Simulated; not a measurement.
# Ru_Al (0) in a 54-atom cell of AlN (F-43m), part 2 of 2

How does the lattice of AlN (F-43m) respond to Ru_Al at charge 0, and which states lie at the filling edge? The model is a cell of 54 host atoms with 1 Al taken out and 1 Ru put in.

Plane-wave PAW DFT, r2SCAN; relaxation and single points of a defect supercell.

So far: The starting structure; Relaxation, r2SCAN.

## 3. Single point

Level of this step: plane-wave PAW DFT, r2SCAN; single point of a neutral defect supercell on the structure relaxed with r2SCAN; PAW set soft_1.

The relaxed structure is kept and the sampling changed to a 2×2×2 shifted mesh. This run also reports how far each state near the gap is spread, and the spin density at the nuclei.

The sampling is now a 2×2×2 shifted mesh.

Input file q0_M3.point/input.yaml:

```yaml
crystal:
  checkpoint: "../q0_M3.relax.run"
  host: checkpoint
basis:
  ecutwfc: 500
  xc_grid: 2
hamiltonian:
  xc: r2scan
  pseudopotentials: { kind: paw, paw: { folder: soft_1 } }
kpoints:
  mp_grid: { grid: [2, 2, 2], shift: [0.5, 0.5, 0.5] }
magnetization:
  spin_polarized: true
  initial_magnetization: 3
  spin_locking: { lock_magnetization: hard }
scf:
  occupations: { method: fermi_dirac, width: 0.01 }
  max_iter: 100
output:
  forces: true
  eigenvalues: true
  charged_corrections:
    epsilon: 4.64
    static_epsilon: 8.51
    defect_position: [0.333333, 0.666667, 0.666667]
  eigenstates: { localisation: true }
  populations: true
  efg: {}
checkpoint:
  read: "../q0_M3.relax.run"
  write: "../q0_M3.point.run"
  compress: false
  write_wavefunctions: false
  write_every: 100000
```

The run is started by

```console
$ dft run input.yaml --threads 4 --pin off --max-ram 7536MiB --backend cpu --events-out ev --progress --plain --runs-dir out
```

Numbers of over 12 decimals in the logs are rounded to 6 here.

What it wrote:

```text
[...]
crystal.checkpoint: the structure is that of <dir>, a `relax` run, at its step 9: its result, under r2scan at a charge of 0 e; 54 atoms read, 1 with a starting moment; crystal.structure_sha256 for this input is
Ru: output.efg is read without spin–orbit coupling, which moves field gradients at and beside such atoms by some per cent and up to a factor of two; PAW files take it under magnetization.noncollinear and magnetization.spin_orbit
[...]
Crystal: 54 atoms, lattice volume = 563.102 Å³
Basis set: ecut = 500 eV, 14331 PW (Γ), exchange–correlation on 144×144×144 points (8 copies of the dense FFT grid, shifted against one another)
Bands: 170, of which v1, the nominal top of the filled ones, is band 115 counted from 1 (114 counted from 0)
Symmetry: 1 space group operations
[...]
k-points: 4 of 8 (time reversal used)
[...]
Stability of the state it starts from, as read at its close in the collinear treatment: not read, because the mixer in use, unlike msr1, does not test its closes by its own steps (another_mixer); its run was given moments
Starting moments: Σ|m| = 3 μB on 1 of 54 sites; this step starts from the density that it was given
[...]
SCF iter  13: F=-30410.909733 eV  HF=-30410.909733 eV  |F-HF|=2.20e-8  |Δ(HF+E_count)|=   1.34e-7  Δρ=2.30e-6 (↑1.89e-6 ↓2.30e-6)  dr2=3.96e-8  dr2_τ=9.25e-10  dr2_m=3.90e-9  M=3.000 μB ∫|m|=3.123 μB  ethr=4.37e-11  ⟨swp⟩=11.0  Hψ=6594  notcnv=0
SCF 1 converged in 13 iterations: F = -30410.909733 eV  dr2 = 3.96e-8
[...]
this state was not tested for a lower state beside it, because the mixer in use, unlike msr1, does not test its closes by its own steps (another_mixer; see scf.mixing.algorithm and scf.lower_state_search)
SCF converged after 13 iterations
Magnetization: 3.0000 μB (116.0000 up, 113.0000 down)
Absolute magnetization: 3.1259 μB (∫|ρ↑−ρ↓|, with the PAW one-centre terms)
[...]
Per-site moments (μB) at R_I (Å): [(0.000172235, 0.777492), (0.000308585, 0.778931), (8.36661095010652e-5, 0.779728), [... 51 left out ...]
Free energy (F): -30410.909733 eV
[...]
Internal energy: -30410.909733 eV  (E = F + TS)
E sigma→0 (E₀):  -30410.909733 eV
Fermi energy:    9.378779 (↑ 9.379173, ↓ 9.295533) eV
[...]
--- Forces (eV/Å), atoms counted from 1 ---
  atom   1  Al     0.06148644     0.03390341     0.04870651
  atom   2  N     -0.05292727    -0.04236127    -0.03949089
  [... 15 atoms left out ...]
  atom  18  N     -0.03511746    -0.08513154    -0.01812181
  [... 6 atoms left out ...]
  atom  25  Al    -0.04711234     0.04619396     0.00451580
  [... 3 atoms left out ...]
  atom  29  Al     0.07698504     0.01034697     0.05660770
  atom  30  N      0.06712727     0.03722237     0.03861288
  [... 2 atoms left out ...]
  atom  33  Al     0.06667316     0.05162820     0.04028493
  atom  34  N      0.06754947    -0.03846747    -0.13697909
  atom  35  Ru     0.08375040    -0.03028299     0.19557865
  atom  36  N     -0.19898969     0.06177380    -0.17312685
  [... 10 atoms left out ...]
  atom  47  Al     0.02421432     0.05418415    -0.04573891
  [... 3 atoms left out ...]
  atom  51  Al     0.03138578     0.00281015     0.03512862
  [... 3 atoms left out ...]
  max |Σ_I F_I| component: 1.65e-2 eV/Å
--- PAW observables at the nuclei: V_zz in 10²¹ V/m², potentials from the cell's mean, atoms counted from 1 ---
  [... 34 lines on atoms farther from the defect left out ...]
  atom  18  N  V_zz =    +2.516070   η = 0.4696   by run symmetry: allowed
            electrostatic potential = -516.380489 V   contact ρ = 1412.092739 e/Å³   contact ρ_s (e/Å³): all electrons +0.240100, valence +0.412477
  [... 12 lines on atoms farther from the defect left out ...]
  atom  25  Al V_zz =    -0.485062   η = 0.5092   by run symmetry: allowed
[...]
atom  29  Al V_zz =    +0.550453   η = 0.6409   by run symmetry: allowed
[...]
atom  30  N  V_zz =    +4.598593   η = 0.3684   by run symmetry: allowed
[...]
atom  33  Al V_zz =    -0.635068   η = 0.1721   by run symmetry: allowed
[...]
atom  34  N  V_zz =    +2.015417   η = 0.4721   by run symmetry: allowed
[...]
atom  35  Ru V_zz =   -17.030907   η = 0.1391   by run symmetry: allowed
[...]
atom  36  N  V_zz =    +1.656506   η = 0.4724   by run symmetry: allowed
[...]
atom  47  Al V_zz =    +0.613170   η = 0.6907   by run symmetry: allowed
[...]
atom  51  Al V_zz =    -0.747959   η = 0.2436   by run symmetry: allowed
[...]
--- Band table (eV; the first three rows and the last of 8) ---
[...]
[... further k-points left out ...]
--- Löwdin populations: 54 sites ---
  site symbol       q [e]    m [muB]
     0     Al      1.8888     0.0011
     1      N      6.0469     0.0005
  [... 15 atoms left out ...]
    17      N      5.9245     0.1719
  [... 6 atoms left out ...]
    24     Al      1.9144     0.0195
  [... 3 atoms left out ...]
    28     Al      1.8949     0.0089
    29      N      5.9087     0.0421
  [... 2 atoms left out ...]
    32     Al      1.9008     0.0062
    33      N      6.0057     0.2194
    34     Ru     14.9728     1.9834
    35      N      5.9551     0.2034
  [... 10 atoms left out ...]
    46     Al      1.8983     0.0074
  [... 3 atoms left out ...]
    50     Al      1.9025     0.0050
  [... 3 atoms left out ...]
  spilling = 0.007882 (of n_electrons = 229.000000)
```

Run time: 2.2 min. Hardware: 4 threads of Arm Neoverse V1, shared host; peak memory 3.1 GiB; 8.7 min of CPU time.

Under r2SCAN at a 2×2×2 shifted mesh the largest force component on this structure is 0.20 eV/Å, so it isn't at rest in these settings.

From eigenstates.tsv, first k-point; energies on the run's zero. The participation number counts the atoms that a state is spread over, of 54; bands count from 0.

| spin | band | energy (eV) | occupation | participation | largest share on | share |
| --- | --- | --- | --- | --- | --- | --- |
| down | 107 | 6.665 | 1.00 | 29.5 | N42 | 0.05 |
| down | 108 | 6.718 | 1.00 | 31.6 | N32 | 0.07 |
| down | 109 | 6.730 | 1.00 | 30.3 | N34 | 0.06 |
| down | 110 | 6.918 | 1.00 | 29.2 | N40 | 0.06 |
| down | 111 | 6.929 | 1.00 | 27.8 | N44 | 0.06 |
| down | 112 | 8.838 | 1.00 | 2.2 | Ru35 | 0.67 |
| down | 113 | 9.639 | 0.00 | 2.1 | Ru35 | 0.68 |
| down | 114 | 10.384 | 0.00 | 4.2 | Ru35 | 0.46 |
| down | 115 | 10.681 | 0.00 | 4.0 | Ru35 | 0.48 |
| down | 116 | 10.740 | 0.00 | 4.1 | Ru35 | 0.47 |
| down | 117 | 12.279 | 0.00 | 47.6 | Al37 | 0.03 |
| up | 110 | 6.891 | 1.00 | 26.8 | N40 | 0.07 |
| up | 111 | 6.909 | 1.00 | 26.1 | N44 | 0.07 |
| up | 112 | 7.544 | 1.00 | 4.2 | Ru35 | 0.46 |
| up | 113 | 8.126 | 1.00 | 2.5 | Ru35 | 0.62 |
| up | 114 | 9.093 | 1.00 | 4.8 | Ru35 | 0.41 |
| up | 115 | 9.135 | 1.00 | 4.9 | Ru35 | 0.40 |
| up | 116 | 9.846 | 0.00 | 4.4 | Ru35 | 0.43 |
| up | 117 | 12.213 | 0.00 | 50.1 | Ru35 | 0.03 |
| up | 118 | 12.283 | 0.00 | 47.9 | Al11 | 0.03 |
| up | 119 | 12.344 | 0.00 | 48.2 | Al11 | 0.04 |
| up | 120 | 12.364 | 0.00 | 49.2 | Al15 | 0.03 |

Under r2SCAN at the first k-point of a 2×2×2 shifted mesh, the highest filled state is spin up, spread over 5 of 54 atoms, and the lowest empty one, 0.50 eV above it, is spin down, spread over 2 of 54 atoms.

Valence electrons by atom (Löwdin), nearest atoms first, with the excess over far atoms of the same element, which can also hold differences between inequivalent host sites (the log counts sites from 0):

| atom | distance from the centre (Å) | electrons | excess |
| --- | --- | --- | --- |
| Ru35 | 0.22 | 14.973 | - |
| N30 | 2.00 | 5.909 | -0.140 |
| N34 | 2.00 | 6.006 | -0.043 |
| N18 | 2.05 | 5.924 | -0.124 |
| N36 | 2.09 | 5.955 | -0.094 |
| Al33 | 3.08 | 1.901 | 0.014 |
| Al51 | 3.09 | 1.903 | 0.016 |
| Al47 | 3.09 | 1.898 | 0.011 |

The largest moments in the atoms' spheres: Ru35 1.37, N34 0.14, N36 0.13, N18 0.11, N30 0.03, N54 0.02 μB.

Contact couplings A = (2/3) μ0 ge μB gN μN ρs / (2S h), for each element's most abundant magnetic isotope:

| atom | isotope | distance from the centre (Å) | contact spin density (e/Å³) | A (MHz) |
| --- | --- | --- | --- | --- |
| Ru35 | 101Ru | 0.22 | -3.89 | 44.3 |
| N34 | 14N | 2.00 | 0.687 | 11.0 |
| Al47 | 27Al | 3.09 | 0.137 | 7.9 |
| Al29 | 27Al | 3.10 | 0.135 | 7.8 |
| Al5 | 27Al | 3.12 | 0.117 | 6.7 |
| Al17 | 27Al | 3.15 | 0.0862 | 5.0 |
| N36 | 14N | 2.09 | 0.302 | 4.8 |
| Al23 | 27Al | 3.13 | 0.0816 | 4.7 |
| Al13 | 27Al | 3.11 | 0.0783 | 4.5 |
| Al33 | 27Al | 3.08 | 0.0721 | 4.1 |

From the caveats of place-levels on the r2SCAN run of this state at a 2×2×2 shifted mesh, each cut to its opening words:

- charge 0 (3 μB): its alignment with the host at atomic sites is doubtful: the mean over the far sites moves by +0.0896 eV from their farther parts to their nearer, more than [...]
- charge 0 (3 μB): flagged: stability check not made

## 4. Outcome

```json
{"charge": "0", "total moment": "3.00 μB, locked in the input", "energy over the lowest state of this charge, uncorrected": "0.33 eV", "energy gained in the first finished relaxation of this state as set up": "2.32 eV, from the randomly displaced start", "largest displacement from the ideal sites": "0.22 Å", "neighbours of Ru35": "N 1.96, N 1.98, N 2.04, N 2.19, Al 2.92, Al 2.93 Å", "move of Ru35 off its site": "0.22 Å", "highest filled state at the first k-point": "spin up, spread over 5 of 54 atoms", "lowest empty state at the first k-point": "0.50 eV above it, spin down, spread over 2 of 54 atoms", "largest moment in an atom's sphere": "1.37 μB on Ru35"}
```

What this shows: At charge 0 the cell relaxes by 2.32 eV from its start (a figure that depends in part on that start) in its first finished relaxation; after the last one (r2SCAN) atoms stand up to 0.22 Å from the ideal sites; at the first k-point the highest filled state is spread over 5 of 54 atoms and the lowest empty one lies 0.50 eV above it. place-levels (r2SCAN) holds charge 0 at 1 μB (lowest), 5 μB (0.17 eV over the lowest) and 3 μB (0.33 eV over the lowest), and puts (+1/0) at 2.48 eV and (0/−1) at 3.01 eV above the valence top, with a gap of 3.92 eV. Another run of this charge, with another spin or start, lies 0.33 eV lower under r2SCAN at a 2×2×2 shifted mesh, so this is not the ground state. The energy fell by 2.316 eV from the randomly displaced start; against the sites as typed, Ru35 ends farthest off, by 0.22 Å, once the mean shift is taken out. What this leaves open: r2SCAN makes the gap too small and tends to spread out bound carriers; spin–orbit coupling, which can matter with heavy atoms, is left out; force components of up to 0.20 eV/Å remain in a run at the final settings.

[Logs are printed without paths, hosts, clocks, repeated set-up lines and the standing remarks that a program may print on its own settings, such as how far it seeks lower states.]

[Hosts, paths, dates, database ids (printed as entryN), source tags and the programs' standing remarks are cut or masked in the printed files.]

[A defect's name tells the site on which it was built; relaxed atoms can leave that site.]

[For some hosts the program warned that the k-mesh of the response run may be too coarse for force constants and the static dielectric constant; such warnings are not shown here.]
